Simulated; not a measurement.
## Where V_F puts its levels in the gap of CaF2 (Fm-3m)

Aim: at which Fermi levels does V_F in CaF2 (Fm-3m) change its charge? The model is a cell of 384 host atoms with 1 F taken out.

Calculated with an electronic-structure code; place-levels on PBEsol runs: charge-transition levels and formation energies with image-charge correction and potential alignment at the atomic sites; PAW set soft_1.

## 1. Starting point

The cell holds 383 atoms: 128 Ca and 255 F. Its edges and angles: a = 18.776 Å, b = 18.776 Å, c = 18.776 Å, α = 109.5°, β = 109.5°, γ = 109.5°. It derives from CaF2 (space group Fm-3m). Nearest the centre at fractional (0.500, 0.500, 0.375): Ca293 at 2.35 Å, Ca290 at 2.35 Å, Ca336 at 2.35 Å, Ca16 at 2.35 Å, F125 at 2.71 Å, F32 at 2.71 Å, F212 at 2.71 Å, F310 at 2.71 Å.

Known beforehand: the electronic dielectric constant, 2.32, and the static one, 8.08, computed on the host (DFPT, PBEsol).

The cell's shortest repeat is 18.8 Å.

## 2. Charge states

Levels follow from differences of total energies between charge states, each relaxed by itself.

Random displacements of about 0.04 Å break the site symmetry at the start, so that the relaxation can reach a distorted minimum if there is one. Forces are taken at the zone centre alone. The cell holds 1 electron fewer than the neutral one, with a uniform background that keeps it neutral on the whole.

One state's input; the others differ in charge, spin, start and seed, and in occupations where the table says so.

The input, qp1.relax/input.yaml:

```yaml
crystal:
  lattice:
    - [-5.42030279, 5.42030279, 5.42030279]
    - [5.42030279, -5.42030279, 5.42030279]
    - [5.42030279, 5.42030279, -5.42030279]
  atoms:
    - { symbol: Ca, position: [0.0, 0.0, 0.0] }
    - { symbol: Ca, position: [0.0, 0.25, 0.75] }
    - { symbol: Ca, position: [0.0, 0.5, 0.5] }
    - { symbol: Ca, position: [0.0, 0.75, 0.25] }
    - { symbol: Ca, position: [0.25, 0.0, 0.75] }
    - { symbol: Ca, position: [0.25, 0.25, 0.5] }
    - { symbol: Ca, position: [0.25, 0.5, 0.25] }
    - { symbol: Ca, position: [0.25, 0.75, 0.0] }
    - { symbol: Ca, position: [0.5, 0.0, 0.5] }
    - { symbol: Ca, position: [0.5, 0.25, 0.25] }
    - { symbol: Ca, position: [0.5, 0.5, 0.0] }
    - { symbol: Ca, position: [0.5, 0.75, 0.75] }
    - { symbol: Ca, position: [0.75, 0.0, 0.25] }
    - { symbol: Ca, position: [0.75, 0.25, 0.0] }
    - { symbol: Ca, position: [0.75, 0.5, 0.75] }
    - { symbol: Ca, position: [0.75, 0.75, 0.5] }
    - { symbol: F, position: [0.0, 0.0, 0.25] }
    - { symbol: F, position: [0.0, 0.25, 0.0] }
    - { symbol: F, position: [0.0, 0.5, 0.75] }
    - { symbol: F, position: [0.0, 0.75, 0.5] }
    - { symbol: F, position: [0.25, 0.0, 0.0] }
    - { symbol: F, position: [0.25, 0.25, 0.75] }
    - { symbol: F, position: [0.25, 0.5, 0.5] }
    - { symbol: F, position: [0.25, 0.75, 0.25] }
    - { symbol: F, position: [0.5, 0.0, 0.75] }
    - { symbol: F, position: [0.5, 0.25, 0.5] }
    - { symbol: F, position: [0.5, 0.5, 0.25] }
    - { symbol: F, position: [0.5, 0.75, 0.0] }
    - { symbol: F, position: [0.75, 0.0, 0.5] }
    - { symbol: F, position: [0.75, 0.25, 0.25] }
    - { symbol: F, position: [0.75, 0.5, 0.0] }
    - { symbol: F, position: [0.75, 0.75, 0.75] }
    - { symbol: F, position: [0.0, 0.0, 0.75] }
    - { symbol: F, position: [0.0, 0.25, 0.5] }
    - { symbol: F, position: [0.0, 0.5, 0.25] }
    - { symbol: F, position: [0.0, 0.75, 0.0] }
    - { symbol: F, position: [0.25, 0.0, 0.5] }
    - { symbol: F, position: [0.25, 0.25, 0.25] }
    - { symbol: F, position: [0.25, 0.5, 0.0] }
    - { symbol: F, position: [0.25, 0.75, 0.75] }
    - { symbol: F, position: [0.5, 0.0, 0.25] }
    - { symbol: F, position: [0.5, 0.25, 0.0] }
    - { symbol: F, position: [0.5, 0.5, 0.75] }
    - { symbol: F, position: [0.5, 0.75, 0.5] }
    - { symbol: F, position: [0.75, 0.0, 0.0] }
    - { symbol: F, position: [0.75, 0.25, 0.75] }
    - { symbol: F, position: [0.75, 0.5, 0.5] }
    - { symbol: F, position: [0.75, 0.75, 0.25] }
  supercell: [2, 2, 2]
  defects: [{ vacancy: 320 }]
total_charge: 1
basis:
  ecutwfc: 420
  xc_grid: 2
hamiltonian:
  xc: pbesol
  pseudopotentials: { kind: paw, paw: { folder: soft_1 }, xc_functional: pbe }
kpoints:
  mp_grid: { grid: [1, 1, 1] }
scf:
  occupations: { method: fixed }
  max_iter: 80
output:
  forces: true
  charged_corrections:
    epsilon: 2.32
    static_epsilon: 8.08
    defect_position: [0.5, 0.5, 0.375]
relax:
  f_tol: 0.02
  max_steps: 60
  random_displacement: { amplitude: 0.04, seed: 364 }
checkpoint:
  write: "../qp1.relax.run"
  compress: false
  write_wavefunctions: true
  write_every: 100000
```

Launch:

```
> dft run input.yaml --threads 32 --pin off --max-ram 84787MiB --backend cuda --events-out ev --progress --plain --runs-dir out --max-vram 78GiB
```

The energy is taken again at one point at (¼, ¼, ¼), on the same structure.

The run of this state that the levels use, under PBEsol:

The input, qp1.quarter/input.yaml:

```yaml
crystal:
  checkpoint: "../qp1.relax.run"
  host: checkpoint
total_charge: 1
basis:
  ecutwfc: 420
  xc_grid: 2
hamiltonian:
  xc: pbesol
  pseudopotentials: { kind: paw, paw: { folder: soft_1 }, xc_functional: pbe }
kpoints:
  mp_grid: { grid: [1, 1, 1], shift: [0.25, 0.25, 0.25] }
scf:
  occupations: { method: fixed }
  max_iter: 80
output:
  forces: true
  charged_corrections:
    epsilon: 2.32
    static_epsilon: 8.08
    defect_position: [0.5, 0.5, 0.375]
  eigenvalues: true
  eigenstates: { localisation: true }
checkpoint:
  read: "../qp1.relax.run"
  write: "../qp1.quarter.run"
  compress: false
  write_wavefunctions: false
  write_every: 100000
```

Relaxations under PBEsol at the zone centre alone; times on 1 × NVIDIA GB200 with 32 threads of Arm Neoverse V2, shared host:

| charge | moment (μB) | occupations | outcome | steps | largest displacement against the far atoms (Å) | time |
| --- | --- | --- | --- | --- | --- | --- |
| 0 | 1 | fixed | converged | 4 | 0.03 | 23 s |
| +1 | 0 | fixed | converged | 4 | 0.25 | 15 s |

Single points under PBEsol at one point at (¼, ¼, ¼); times on 1 × NVIDIA GB200 with 32 threads of Arm Neoverse V2, shared host:

| charge | moment (μB) | occupations | outcome | time |
| --- | --- | --- | --- | --- |
| 0 | 1 | fixed | converged | 43 s |
| +1 | 0 | fixed | converged | 21 s |

Distances (Å) from the ideal centre to the nearest atoms after relaxation with PBEsol:

| charge | moment (μB) | 1. | 2. | 3. | 4. | 5. | 6. |
| --- | --- | --- | --- | --- | --- | --- | --- |
| 0 | 1 | Ca 2.38 | Ca 2.38 | Ca 2.38 | Ca 2.38 | F 2.68 | F 2.68 |
| +1 | 0 | F 2.46 | F 2.46 | F 2.46 | F 2.46 | F 2.46 | F 2.46 |

## 3. place-levels, PBEsol, the zone centre alone

qp1.gamma/input.yaml, as its differences from qp1.quarter/input.yaml of step 2:

```diff
@@ -11,3 +11,3 @@
 kpoints:
-  mp_grid: { grid: [1, 1, 1], shift: [0.25, 0.25, 0.25] }
+  mp_grid: { grid: [1, 1, 1] }
 scf:
@@ -22,6 +22,5 @@
   eigenvalues: true
-  eigenstates: { localisation: true }
 checkpoint:
   read: "../qp1.relax.run"
-  write: "../qp1.quarter.run"
+  write: "../qp1.gamma.run"
   compress: false
```

The job ended after 4.2 s (1 × NVIDIA GB200 with 32 threads of Arm Neoverse V2, shared host; peak memory 3.6 GiB).

The input, levels.gamma.yaml:

```yaml
host:
  run: host.gamma.run
states: [q0_M1.gamma.run, qp1.gamma.run]
geometry_from:
  q0_M1.gamma.run: q0_M1.relax.run
  qp1.gamma.run: qp1.relax.run
chemical_potentials:
  F:
    energy: -797.650638
    dataset: "<sha256 of the dataset>"
```

Launch:

```
> dft place-levels levels.gamma.yaml -- --threads 32 --pin off --max-ram 84787MiB --backend cuda --max-vram 78GiB
```

Numbers of over 12 decimals in the logs are rounded to 6 here.

Output:

```text
(+1/0) 6.029 eV above the valence edge, 1.217 eV under the conduction edge
formation energy of charge +1: +0.574 eV with the Fermi level at the valence edge
formation energy of charge 0: +6.603 eV with the Fermi level at the valence edge
  edges by pbesol, gap 7.246 eV; the host is sampled to repeats of 18.78 Å
[... the lines on each state left out ...]
```

Wall time 0.7 s (32 threads).

Under PBEsol the gap is 7.25 eV, (+1/0) 6.03 eV.

## 4. place-levels, PBEsol, one point at (¼, ¼, ¼)

A charged cell interacts with its images and the background, and its potential has another zero than the host's. place-levels removes the first by a point-charge model, screened by the static dielectric constant since the ions have relaxed around the charge, and the second by comparing potentials at atoms far from the defect.

The host is a run of the defect-free crystal in the same cutoffs, grids and k-points, so that basis and sampling errors cancel in part in the differences. The host is run in a cell of 48 atoms on a matching mesh. Its band edges are searched through the zone by a band path, so the gap is smaller than, or equal to, that on the mesh. Chemical potentials are energies per atom of F (F2 molecule), run with the same functional and cutoff.

The input, levels.quarter.yaml:

```yaml
host:
  run: host.quarter.run
states: [q0_M1.quarter.run, qp1.quarter.run]
geometry_from:
  q0_M1.quarter.run: q0_M1.relax.run
  qp1.quarter.run: qp1.relax.run
chemical_potentials:
  F:
    energy: -797.650638
    dataset: "<sha256 of the dataset>"
```

Launch:

```
> dft place-levels levels.quarter.yaml -- --threads 32 --pin off --max-ram 84787MiB --backend cuda --max-vram 78GiB
```

Output:

```text
(+1/0) 6.030 eV above the valence edge, 1.215 eV under the conduction edge
formation energy of charge +1: +0.574 eV with the Fermi level at the valence edge
formation energy of charge 0: +6.604 eV with the Fermi level at the valence edge
  edges by pbesol, gap 7.246 eV; the host is sampled to repeats of 30.66 Å
  the defect's cells are sampled to repeats of 30.66 Å, like sampling
  charge +1: -434520.0519 eV with its correction of +0.130 eV, at epsilon 8.08, aligned at sites: -0.0198 eV, mean over 133 atomic sites at or beyond 9.39 Å from the defect at [0.5000, 0.5000, 0.3750], with +0.000000 for the charge's moments and without [...]
  charge 0: +0.000 eV for its dipole among its images, +0.000 omitted
  of states[1] (qp1.quarter.run): how wide its charge is, is not read beside other atoms or cores, and a band state would take no correction. [...]
  of states[0] (q0_M1.quarter.run): stability_check_not_made
```

The job ended after 0.72 s (32 threads).

Under PBEsol the gap is 7.25 eV, (+1/0) 6.03 eV; the stage before (PBEsol, at other k-points) gave a gap of 7.25 eV and levels within 0.00 eV of these.

Levels between the charges placed, in eV above the valence top:

|  | gap (eV) | (+1/0) |
| --- | --- | --- |
| PBEsol | 7.25 | 6.03 |

Corrections by state:

| charge | moment (μB) | image terms and alignment (eV) | band filling (eV) | ε used | over the lowest of its charge, as the program ranks them, band filling apart (eV) |
| --- | --- | --- | --- | --- | --- |
| +1 | 0.0 | 0.130 | - | 8.08 | 0.000 |
| 0 | 1.0 | 0.000 | - | - | 0.000 |

From the program's caveats on the states, each cut to its opening words:

- charge +1: how wide its charge is, is not read beside other atoms or cores, and a band state would take no correction
- charge 0 (1 μB): flagged: stability check not made

The host's formation energy from the elements is -3.955 eV per atom; it sets how far the chemical potentials can move.

Limit set by the element alone; other compounds of these elements are not counted. Chemical potentials from the elements' reference states: Ca 0.00 eV, F -5.93 eV. Formation energies (Ca-rich), with the Fermi level at the valence top and at the conduction bottom (gap 7.25 eV):

| charge | at valence top (eV) | at conduction bottom (eV) | correction included (eV) |
| --- | --- | --- | --- |
| +1 | -5.36 | 1.89 | 0.13 |
| 0 | 0.67 | 0.67 | 0.00 |

| Fermi level (eV) | lowest formation energy (eV) |
| --- | --- |
| 0.00 | -5.36 |
| 0.66 | -4.70 |
| 1.32 | -4.04 |
| 1.97 | -3.38 |
| 2.63 | -2.73 |
| 3.29 | -2.07 |
| 3.95 | -1.40 |
| 4.61 | -0.74 |
| 5.27 | -0.09 |
| 5.93 | 0.57 |
| 6.59 | 0.67 |
| 7.25 | 0.67 |

Limit set by the element alone; other compounds of these elements are not counted. Chemical potentials from the elements' reference states: F 0.00 eV, Ca -11.86 eV. Formation energies (F-rich), with the Fermi level at the valence top and at the conduction bottom (gap 7.25 eV):

| charge | at valence top (eV) | at conduction bottom (eV) | correction included (eV) |
| --- | --- | --- | --- |
| +1 | 0.57 | 7.82 | 0.13 |
| 0 | 6.60 | 6.60 | 0.00 |

| Fermi level (eV) | lowest formation energy (eV) |
| --- | --- |
| 0.00 | 0.57 |
| 0.66 | 1.23 |
| 1.32 | 1.89 |
| 1.97 | 2.55 |
| 2.63 | 3.21 |
| 3.29 | 3.86 |
| 3.95 | 4.53 |
| 4.61 | 5.19 |
| 5.27 | 5.85 |
| 5.93 | 6.50 |
| 6.59 | 6.60 |
| 7.25 | 6.60 |

## 5. Side by side

Levels between neighbouring charges, in eV above each run's own valence top:

|  | gap (eV) | (+1/0) | GPU time a state at this stage (restarts are quicker than cold starts) |
| --- | --- | --- | --- |
| PBEsol, zone centre alone | 7.25 | 6.03 | 5.4 s |
| PBEsol, (¼, ¼, ¼) | 7.25 | 6.03 | 32 s |

## 6. Summary of results

```yaml
gap_of_the_host: 7.25 eV (PBEsol)
level_plus_1_over_0: 6.03 eV above the valence top
lowest_of_the_charges_placed_just_above_the_valence_top_0p02_ev: +1
lowest_of_the_charges_placed_just_below_the_conduction_bottom_0p02_ev: 0
lowest_formation_energy_at_mid_gap_of_the_charges_run_ca_rich: -1.74 eV
lowest_formation_energy_at_mid_gap_of_the_charges_run_f_rich: 4.20 eV
```

In words: Of the charges placed (0 and +1), the lowest changes at 6.03 eV (+1/0) above the valence top, in a gap of 7.25 eV. Charges above +1 and below 0 were not placed, so these runs say nothing of levels that involve them. States placed: +1 at 0 μB; 0 at 1 μB. Other spin states or structures, where not listed, weren't placed. What this leaves open: one k-point off the zone centre stands for the whole zone; PBEsol makes the gap too small and tends to spread out bound carriers; where a gas molecule sets a chemical potential or the host's formation energy, its binding is uncorrected.

[Logs are printed without paths, hosts, clocks, repeated set-up lines and the standing remarks that a program may print on its own settings, such as how far it seeks lower states.]

[Hosts, paths, dates, database ids (printed as entryN), source tags and the programs' standing remarks are cut or masked in the printed files.]

[Where a table of states has a column of steps, it counts the stored structures, which are thinned; the runs took as many ionic steps or more.]

[A defect's name tells the site on which it was built; relaxed atoms can leave that site.]

[For some hosts the program warned that the k-mesh of the response run may be too coarse for force constants and the static dielectric constant; such warnings are not shown here.]
